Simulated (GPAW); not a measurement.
# Cost against accuracy in the optics of SnO2 (Cassiterite)

Aim: to see which settings the spectrum of SnO2 (Cassiterite) depends on, and what each costs.

Program: GPAW 26.7.0. Level of theory: DFT, PBE, plane-wave PAW (GPAW data sets), scalar-relativistic, RPA, optical limit. Results are calculated unless marked as measured.

Most raw output is cut from this account.

**1. Starting point**

Symmetry: P4_2/mnm, No. 136, tetragonal system. Conventional cell: a = 4.738 Å, b = 4.738 Å, c = 3.187 Å, α = 90.00°, β = 90.00°, γ = 90.00°. Nearest to Sn lie 6 O at 2.05 to 2.06 Å. Nearest to O lie 3 Sn at 2.05 to 2.06 Å. Farther neighbours and most contacts between anions are not listed.

**2. Ground state**

First the ground state: is it a metal or has it a gap?

This step: DFT, PBE, plane-wave PAW (GPAW data sets), scalar-relativistic, ground state (GPAW 26.7.0).

Contents of gs.py:

```python
from ase import Atoms
from ase.dft.bandgap import bandgap
from gpaw import GPAW, PW, FermiDirac

atoms = Atoms(['Sn', 'Sn', 'O', 'O', 'O', 'O'],
              cell=[[4.738000000000, 0.000000000000, 0.000000000000],
                    [0.000000000000, 4.738000000000, 0.000000000000],
                    [0.000000000000, 0.000000000000, 3.186500000000]],
              scaled_positions=[[0.500000000000, 0.500000000000, 0.500000000000],
                                [0.000000000000, 0.000000000000, 0.000000000000],
                                [0.807100000000, 0.192900000000, 0.500000000000],
                                [0.692900000000, 0.692900000000, 0.000000000000],
                                [0.192900000000, 0.807100000000, 0.500000000000],
                                [0.307100000000, 0.307100000000, 0.000000000000]],
              pbc=[True, True, True])
atoms.calc = GPAW(mode=PW(500), xc='PBE', kpts={'size': (5, 5, 7), 'gamma': True},
                  occupations=FermiDirac(0.05), maxiter=150, txt='gs.txt')
print('energy (eV)', atoms.get_potential_energy())
print('Fermi level (eV)', atoms.calc.get_fermi_level())
print('valence electrons', atoms.calc.get_number_of_electrons())
print('gap (eV)', bandgap(atoms.calc, output=None)[0])
print('direct gap (eV)', bandgap(atoms.calc, direct=True, output=None)[0])
atoms.calc.write('gs.gpw')
```

Launch:

```sh
> OMP_NUM_THREADS=1 python gs.py
```

Elapsed: 25 s, on 1 thread of Intel Xeon 6975P-C (Granite Rapids), shared host; peak memory 0.19 GiB.

Read-outs, printed or worked out from the files:

```
energy                 : -37.05 eV
Fermi energy           : 6.726 eV
gap on the k-mesh      : 1.284 eV
direct gap on the mesh : 1.284 eV
electrons              : 52
```

There is a gap, 1.28 eV on this mesh (points off the mesh can give less), so no carriers' term is needed.

**3. Bands for the response**

At the fixed density, many empty bands are solved on the mesh of the response, since the spectrum sums over them.

This step: DFT, PBE, plane-wave PAW (GPAW data sets), scalar-relativistic, bands at fixed density (GPAW 26.7.0).

Contents of nscf.py:

```python
from ase.dft.bandgap import bandgap
from gpaw import GPAW, FermiDirac

calc = GPAW('gs.gpw').fixed_density(kpts={'size': (6, 6, 9), 'gamma': True}, nbands=66, convergence={'bands': 60},
                                    occupations=FermiDirac(0.001), txt='nscf.txt')
print('gap (eV)', bandgap(calc, output=None)[0])
print('direct gap (eV)', bandgap(calc, direct=True, output=None)[0])
print('top band over the Fermi level (eV)', min(calc.get_eigenvalues(kpt=k)[59] for k in range(len(calc.get_ibz_k_points()))) - calc.get_fermi_level())
calc.write('full.gpw', mode='all')
```

Launch:

```sh
> OMP_NUM_THREADS=1 python nscf.py
```

The job ended after 2.2 min (1 thread; peak memory 0.32 GiB).

**4. Dielectric function, RPA**

Transitions between filled and empty bands, summed over the zone, give the optical response, so mesh, band count and broadening shape it.

The induced potential is part of this response.

This step: DFT, PBE, plane-wave PAW (GPAW data sets), scalar-relativistic, RPA, optical limit (GPAW 26.7.0).

Contents of df.py:

```python
from gpaw.response.df import DielectricFunction

df = DielectricFunction('full.gpw', frequencies={'type': 'nonlinear', 'domega0': 0.03, 'omega2': 8},
                        ecut=50,
                        eta=0.15,
                        nbands=60,
                        txt='df.txt')
for direction in ['x', 'z']:
    df.get_dielectric_function(xc='RPA', direction=direction, filename=f'df_{direction}.csv')
```

Launch:

```sh
> OMP_NUM_THREADS=1 python df.py
```

The job ended after 20 s (1 thread; peak memory 0.32 GiB).

This step gave:

| Quantity | Value |
| --- | --- |
| electronic dielectric constant ε∞, mean over x, y and z (by symmetry where fewer were run) | 4.253 |

The Im ε has structure finer than the step of the table below, so its rows give means over 0.5 eV, whole bins alone (the curve runs from 0 to 14.0 eV). Peaks (eV: height): E ∥ x 2.78: 1.34, 3.30: 1.59, 6.93: 4.07, 9.42: 3.88; E ∥ z 8.70: 8.14.

Sum at mesh points, not converged in k; values under the direct gap are tails of Lorentzian lines. Table of Im ε by photon energy; means over each step:

```csv
photon energy (eV),E ∥ x,E ∥ z
0.5,0.0161,0.0103
1.0,0.0395,0.0220
1.5,0.106,0.0373
2.0,0.533,0.0616
2.5,0.656,0.120
3.0,1.08,0.473
3.5,1.29,1.06
4.0,1.10,1.44
4.5,1.54,1.52
5.0,1.28,1.91
5.5,1.73,2.34
6.0,2.51,2.88
6.5,3.02,2.84
7.0,3.82,3.56
7.5,2.97,4.45
8.0,2.45,5.28
8.5,2.46,7.08
9.0,3.15,6.76
9.5,3.72,4.16
10.0,3.76,4.47
10.5,3.20,3.65
11.0,2.61,2.58
11.5,2.50,2.35
12.0,2.21,1.96
12.5,2.14,1.75
13.0,2.31,2.13
13.5,2.70,2.77
```

**5. Scissors of 0.4 eV**

The gap is opened by hand; the transitions move up and the static response falls.

df.py: that of step 4 with these lines changed.

```diff
@@ -6,2 +6,3 @@
                         nbands=60,
+                        eshift=0.4,
                         txt='df.txt')
```

Launch:

```sh
> OMP_NUM_THREADS=1 python df.py
```

Elapsed: 19 s, on 1 thread; peak memory 0.32 GiB.

This step gave:

- electronic dielectric constant ε∞, mean over x, y and z (by symmetry where fewer were run): 4.086

The sum runs over mesh points 0.22 Å⁻¹ apart with no interpolation, so peaks are partly noise of the mesh and static values carry its error.

The Im ε, E ∥ x has structure finer than the step of the table below, so its rows give means over 0.5 eV, whole bins alone (the curve runs from 0 to 14.0 eV). Peaks (eV: height): base run 2.78: 1.34, 3.30: 1.59, 6.93: 4.07, 9.42: 3.88; scissors of 0.4 eV 3.18: 1.34, 3.68: 1.61, 7.32: 4.06, 9.82: 3.88.

The runs together, line E ∥ x. Im ε, E ∥ x against photon energy; means over each step:

```csv
photon energy (eV),base run,scissors of 0.4 eV
0.5,0.0161,0.0114
1.0,0.0395,0.0259
1.5,0.106,0.0513
2.0,0.533,0.148
2.5,0.656,0.565
3.0,1.08,0.833
3.5,1.29,1.13
4.0,1.10,1.18
4.5,1.54,1.20
5.0,1.28,1.49
5.5,1.73,1.33
6.0,2.51,1.80
6.5,3.02,2.69
7.0,3.82,3.21
7.5,2.97,3.73
8.0,2.45,2.80
8.5,2.46,2.40
9.0,3.15,2.64
9.5,3.72,3.22
10.0,3.76,3.79
10.5,3.20,3.70
11.0,2.61,3.05
11.5,2.50,2.55
12.0,2.21,2.51
12.5,2.14,2.13
13.0,2.31,2.19
13.5,2.70,2.37
```

ε∞ goes from 4.25 to 4.09, at about the same cost with the bands' step included (this step alone took 19 s, against 20 s).

**6. Scissors of 0.8 eV**

df.py: that of step 5 with these lines changed.

```diff
@@ -6,3 +6,3 @@
                         nbands=60,
-                        eshift=0.4,
+                        eshift=0.8,
                         txt='df.txt')
```

Launch:

```sh
> OMP_NUM_THREADS=1 python df.py
```

It took 21 s on 1 thread; peak memory 0.32 GiB.

This step gave:

| Item | Value |
| --- | --- |
| electronic dielectric constant ε∞, mean over x, y and z (by symmetry where fewer were run) | 3.941 |

The sum runs over mesh points 0.22 Å⁻¹ apart with no interpolation, so peaks are partly noise of the mesh and static values carry its error.

The Im ε, E ∥ x has structure finer than the step of the table below, so its rows give means over 0.5 eV, whole bins alone (the curve runs from 0 to 14.0 eV). Peaks (eV: height): base run 2.78: 1.34, 3.30: 1.59, 6.93: 4.07, 9.42: 3.88; scissors of 0.8 eV 3.55: 1.33, 4.07: 1.59, 7.73: 4.06, 10.24: 3.89.

The runs together, line E ∥ x. The Im ε, E ∥ x by photon energy; means over each step:

```csv
photon energy (eV),base run,scissors of 0.8 eV
0.5,0.0161,0.00861
1.0,0.0395,0.0188
1.5,0.106,0.0334
2.0,0.533,0.0629
2.5,0.656,0.221
3.0,1.08,0.562
3.5,1.29,0.954
4.0,1.10,1.20
4.5,1.54,1.11
5.0,1.28,1.31
5.5,1.73,1.44
6.0,2.51,1.44
6.5,3.02,1.91
7.0,3.82,2.81
7.5,2.97,3.43
8.0,2.45,3.56
8.5,2.46,2.67
9.0,3.15,2.35
9.5,3.72,2.85
10.0,3.76,3.32
10.5,3.20,3.80
11.0,2.61,3.61
11.5,2.50,2.91
12.0,2.21,2.50
12.5,2.14,2.49
13.0,2.31,2.08
13.5,2.70,2.22
```

ε∞ goes from 4.25 to 3.94, at about the same cost with the bands' step included (this step alone took 21 s, against 20 s).

**7. Scissors of 1.2 eV**

df.py: that of step 6 with these lines changed.

```diff
@@ -6,3 +6,3 @@
                         nbands=60,
-                        eshift=0.8,
+                        eshift=1.2,
                         txt='df.txt')
```

Launch:

```sh
> OMP_NUM_THREADS=1 python df.py
```

The job ended after 23 s (1 thread; peak memory 0.32 GiB).

This step gave:

| Quantity | Value |
| --- | --- |
| electronic dielectric constant ε∞, mean over x, y and z (by symmetry where fewer were run) | 3.813 |

The sum runs over mesh points 0.22 Å⁻¹ apart with no interpolation, so peaks are partly noise of the mesh and static values carry its error.

The Im ε, E ∥ x has structure finer than the step of the table below, so its rows give means over 0.5 eV, whole bins alone (the curve runs from 0 to 14.0 eV). Peaks (eV: height): base run 2.78: 1.34, 3.30: 1.59, 6.93: 4.07, 9.42: 3.88; scissors of 1.2 eV 3.98: 1.34, 4.47: 1.59, 8.15: 4.06, 10.66: 3.90.

The runs together, line E ∥ x. Im ε, E ∥ x against photon energy; means over each step:

```csv
photon energy (eV),base run,scissors of 1.2 eV
0.5,0.0161,0.00678
1.0,0.0395,0.0144
1.5,0.106,0.0244
2.0,0.533,0.0401
2.5,0.656,0.0763
3.0,1.08,0.342
3.5,1.29,0.528
4.0,1.10,1.02
4.5,1.54,1.27
5.0,1.28,1.07
5.5,1.73,1.42
6.0,2.51,1.38
6.5,3.02,1.56
7.0,3.82,2.09
7.5,2.97,2.85
8.0,2.45,3.64
8.5,2.46,3.37
9.0,3.15,2.57
9.5,3.72,2.34
10.0,3.76,3.01
10.5,3.20,3.46
11.0,2.61,3.80
11.5,2.50,3.49
12.0,2.21,2.80
12.5,2.14,2.48
13.0,2.31,2.42
13.5,2.70,2.08
```

ε∞ goes from 4.25 to 3.81, at about the same cost with the bands' step included (this step alone took 23 s, against 20 s).

**8. Scissors of 1.6 eV**

df.py: that of step 7 with these lines changed.

```diff
@@ -6,3 +6,3 @@
                         nbands=60,
-                        eshift=1.2,
+                        eshift=1.6,
                         txt='df.txt')
```

Launch:

```sh
> OMP_NUM_THREADS=1 python df.py
```

The job ended after 20 s (1 thread; peak memory 0.32 GiB).

Numbers from this step:

- electronic dielectric constant ε∞, mean over x, y and z (by symmetry where fewer were run): 3.697

The sum runs over mesh points 0.22 Å⁻¹ apart with no interpolation, so peaks are partly noise of the mesh and static values carry its error.

The Im ε, E ∥ x has structure finer than the step of the table below, so its rows give means over 0.25 eV, whole bins alone (the curve runs from 0 to 14.0 eV). Peaks (eV: height): base run 2.780: 1.34, 3.302: 1.59, 6.930: 4.07, 9.416: 3.88; scissors of 1.6 eV 4.380: 1.34, 4.887: 1.61, 8.516: 4.06, 11.479: 3.88.

The runs together, line E ∥ x. Table of Im ε, E ∥ x by photon energy; means over each step:

```csv
photon energy (eV),base run,scissors of 1.6 eV
0.25,0.00763,0.00271
0.50,0.0159,0.00548
0.75,0.0257,0.00838
1.00,0.0387,0.0115
1.25,0.0586,0.0149
1.50,0.0975,0.0188
1.75,0.218,0.0234
2.00,0.647,0.0289
2.25,0.484,0.0361
2.50,0.545,0.0459
2.75,1.19,0.0611
3.00,0.896,0.0887
3.25,1.40,0.160
3.50,1.23,0.461
3.75,1.09,0.640
4.00,1.03,0.435
4.25,1.44,0.983
4.50,1.55,1.03
4.75,1.41,1.16
5.00,1.23,1.36
5.25,1.47,1.18
5.50,1.78,0.987
5.75,1.86,1.26
6.00,2.64,1.52
6.25,2.82,1.54
6.50,2.93,1.27
6.75,3.59,1.31
7.00,3.93,1.76
7.25,3.46,1.75
7.50,2.99,2.32
7.75,2.54,2.80
8.00,2.46,2.89
8.25,2.31,3.25
8.50,2.39,3.95
8.75,2.99,3.67
9.00,3.16,3.17
9.25,3.31,2.70
9.50,3.80,2.49
9.75,3.79,2.39
10.00,3.81,2.29
10.25,3.54,2.71
10.50,3.22,3.24
10.75,2.80,3.11
11.00,2.64,3.73
11.25,2.42,3.76
11.50,2.53,3.86
11.75,2.49,3.64
12.00,2.20,3.40
12.25,2.02,2.93
12.50,2.15,2.73
12.75,2.24,2.49
13.00,2.30,2.49
13.25,2.47,2.54
13.50,2.71,2.34
13.75,2.92,2.04
```

ε∞ goes from 4.25 to 3.70, at about the same cost with the bands' step included (this step alone took 20 s, against 20 s).

**9. Scissors of 2 eV**

df.py: that of step 8 with these lines changed.

```diff
@@ -6,3 +6,3 @@
                         nbands=60,
-                        eshift=1.6,
+                        eshift=2.0,
                         txt='df.txt')
```

Launch:

```sh
> OMP_NUM_THREADS=1 python df.py
```

Run time: 21 s. Hardware: 1 thread; peak memory 0.32 GiB.

This step gave:

```
electronic dielectric constant ε∞, mean over x, y and z (by symmetry where fewer were run) : 3.593
```

The sum runs over mesh points 0.22 Å⁻¹ apart with no interpolation, so peaks are partly noise of the mesh and static values carry its error.

The Im ε, E ∥ x has structure finer than the step of the table below, so its rows give means over 0.25 eV, whole bins alone (the curve runs from 0 to 14.0 eV). Peaks (eV: height): base run 2.780: 1.34, 3.302: 1.59, 6.930: 4.07, 9.416: 3.88; scissors of 2 eV 4.746: 1.33, 5.270: 1.59, 8.959: 4.05, 11.866: 3.88.

The runs together, line E ∥ x. The Im ε, E ∥ x by photon energy; means over each step:

```csv
photon energy (eV),base run,scissors of 2 eV
0.25,0.00763,0.00225
0.50,0.0159,0.00454
0.75,0.0257,0.00692
1.00,0.0387,0.00944
1.25,0.0586,0.0122
1.50,0.0975,0.0152
1.75,0.218,0.0186
2.00,0.647,0.0225
2.25,0.484,0.0273
2.50,0.545,0.0332
2.75,1.19,0.0412
3.00,0.896,0.0526
3.25,1.40,0.0712
3.50,1.23,0.109
3.75,1.09,0.231
4.00,1.03,0.649
4.25,1.44,0.496
4.50,1.55,0.559
4.75,1.41,1.19
5.00,1.23,0.903
5.25,1.47,1.40
5.50,1.78,1.24
5.75,1.86,1.09
6.00,2.64,1.03
6.25,2.82,1.44
6.50,2.93,1.55
6.75,3.59,1.41
7.00,3.93,1.24
7.25,3.46,1.48
7.50,2.99,1.79
7.75,2.54,1.87
8.00,2.46,2.63
8.25,2.31,2.83
8.50,2.39,2.94
8.75,2.99,3.59
9.00,3.16,3.92
9.25,3.31,3.46
9.50,3.80,3.00
9.75,3.79,2.55
10.00,3.81,2.47
10.25,3.54,2.32
10.50,3.22,2.40
10.75,2.80,2.99
11.00,2.64,3.17
11.25,2.42,3.33
11.50,2.53,3.80
11.75,2.49,3.79
12.00,2.20,3.81
12.25,2.02,3.55
12.50,2.15,3.23
12.75,2.24,2.81
13.00,2.30,2.65
13.25,2.47,2.44
13.50,2.71,2.53
13.75,2.92,2.49
```

ε∞ goes from 4.25 to 3.59, at about the same cost with the bands' step included (this step alone took 21 s, against 20 s).

**10. The ladder**

Times include the step that made the bands; memory is that of the last step alone.

Times are for 1 thread of Intel Xeon 6975P-C (Granite Rapids), shared host. The runs compared:

```csv
no.,run,"electronic dielectric constant ε∞, mean over x, y and z (by symmetry where fewer were run)",time,memory (GiB)
1,"dielectric function, RPA",4.253,2.5 min,0.32
2,scissors of 0.4 eV,4.086,2.5 min,0.32
3,scissors of 0.8 eV,3.941,2.5 min,0.32
4,scissors of 1.2 eV,3.813,2.6 min,0.32
5,scissors of 1.6 eV,3.697,2.5 min,0.32
6,scissors of 2 eV,3.593,2.5 min,0.32
```

**11. Outcome**

| Item | Value |
| --- | --- |
| electronic dielectric constant ε∞, mean over x, y and z (by symmetry where fewer were run) (RPA) | 4.25 |

**Reading.** ε∞ moves most in “scissors of 2 eV” (-16 %), “scissors of 1.6 eV” (-13 %) and “scissors of 1.2 eV” (-10 %). On the mesh the gap is 1.28 eV and the least direct gap 1.28 eV. Across the runs of step 10 the electronic dielectric constant ε∞, mean over x, y and z (by symmetry where fewer were run) runs from 3.59 (scissors of 2 eV) to 4.25 (dielectric function, RPA). Excitons and phonon-assisted transitions are missing; PBE gaps are as a rule too small, which pulls the onset down and ε∞ up. Spin-orbit coupling is left out although heavy atoms are present. In this version of GPAW the matrix elements of the optical limit are incomplete, which can lower ε − 1 by up to a tenth where first-row anions or d states rule, and shift it by more in d metals. In the base run the sum runs over mesh points 0.22 Å⁻¹ apart with no interpolation, so peaks are partly noise of the mesh; over so small a direct gap single mesh points weigh heavily, so ε∞, n and their changes from run to run can be far off.

[Machine, clock and banner lines and Python warnings are left out of the logs.]

[Logs are printed without paths, hosts, clocks, repeated set-up lines and the standing remarks that a program may print on its own settings, such as how far it seeks lower states.]

[Hosts, paths, dates, database ids (printed as entryN), source tags and the programs' standing remarks are cut or masked in the printed files.]
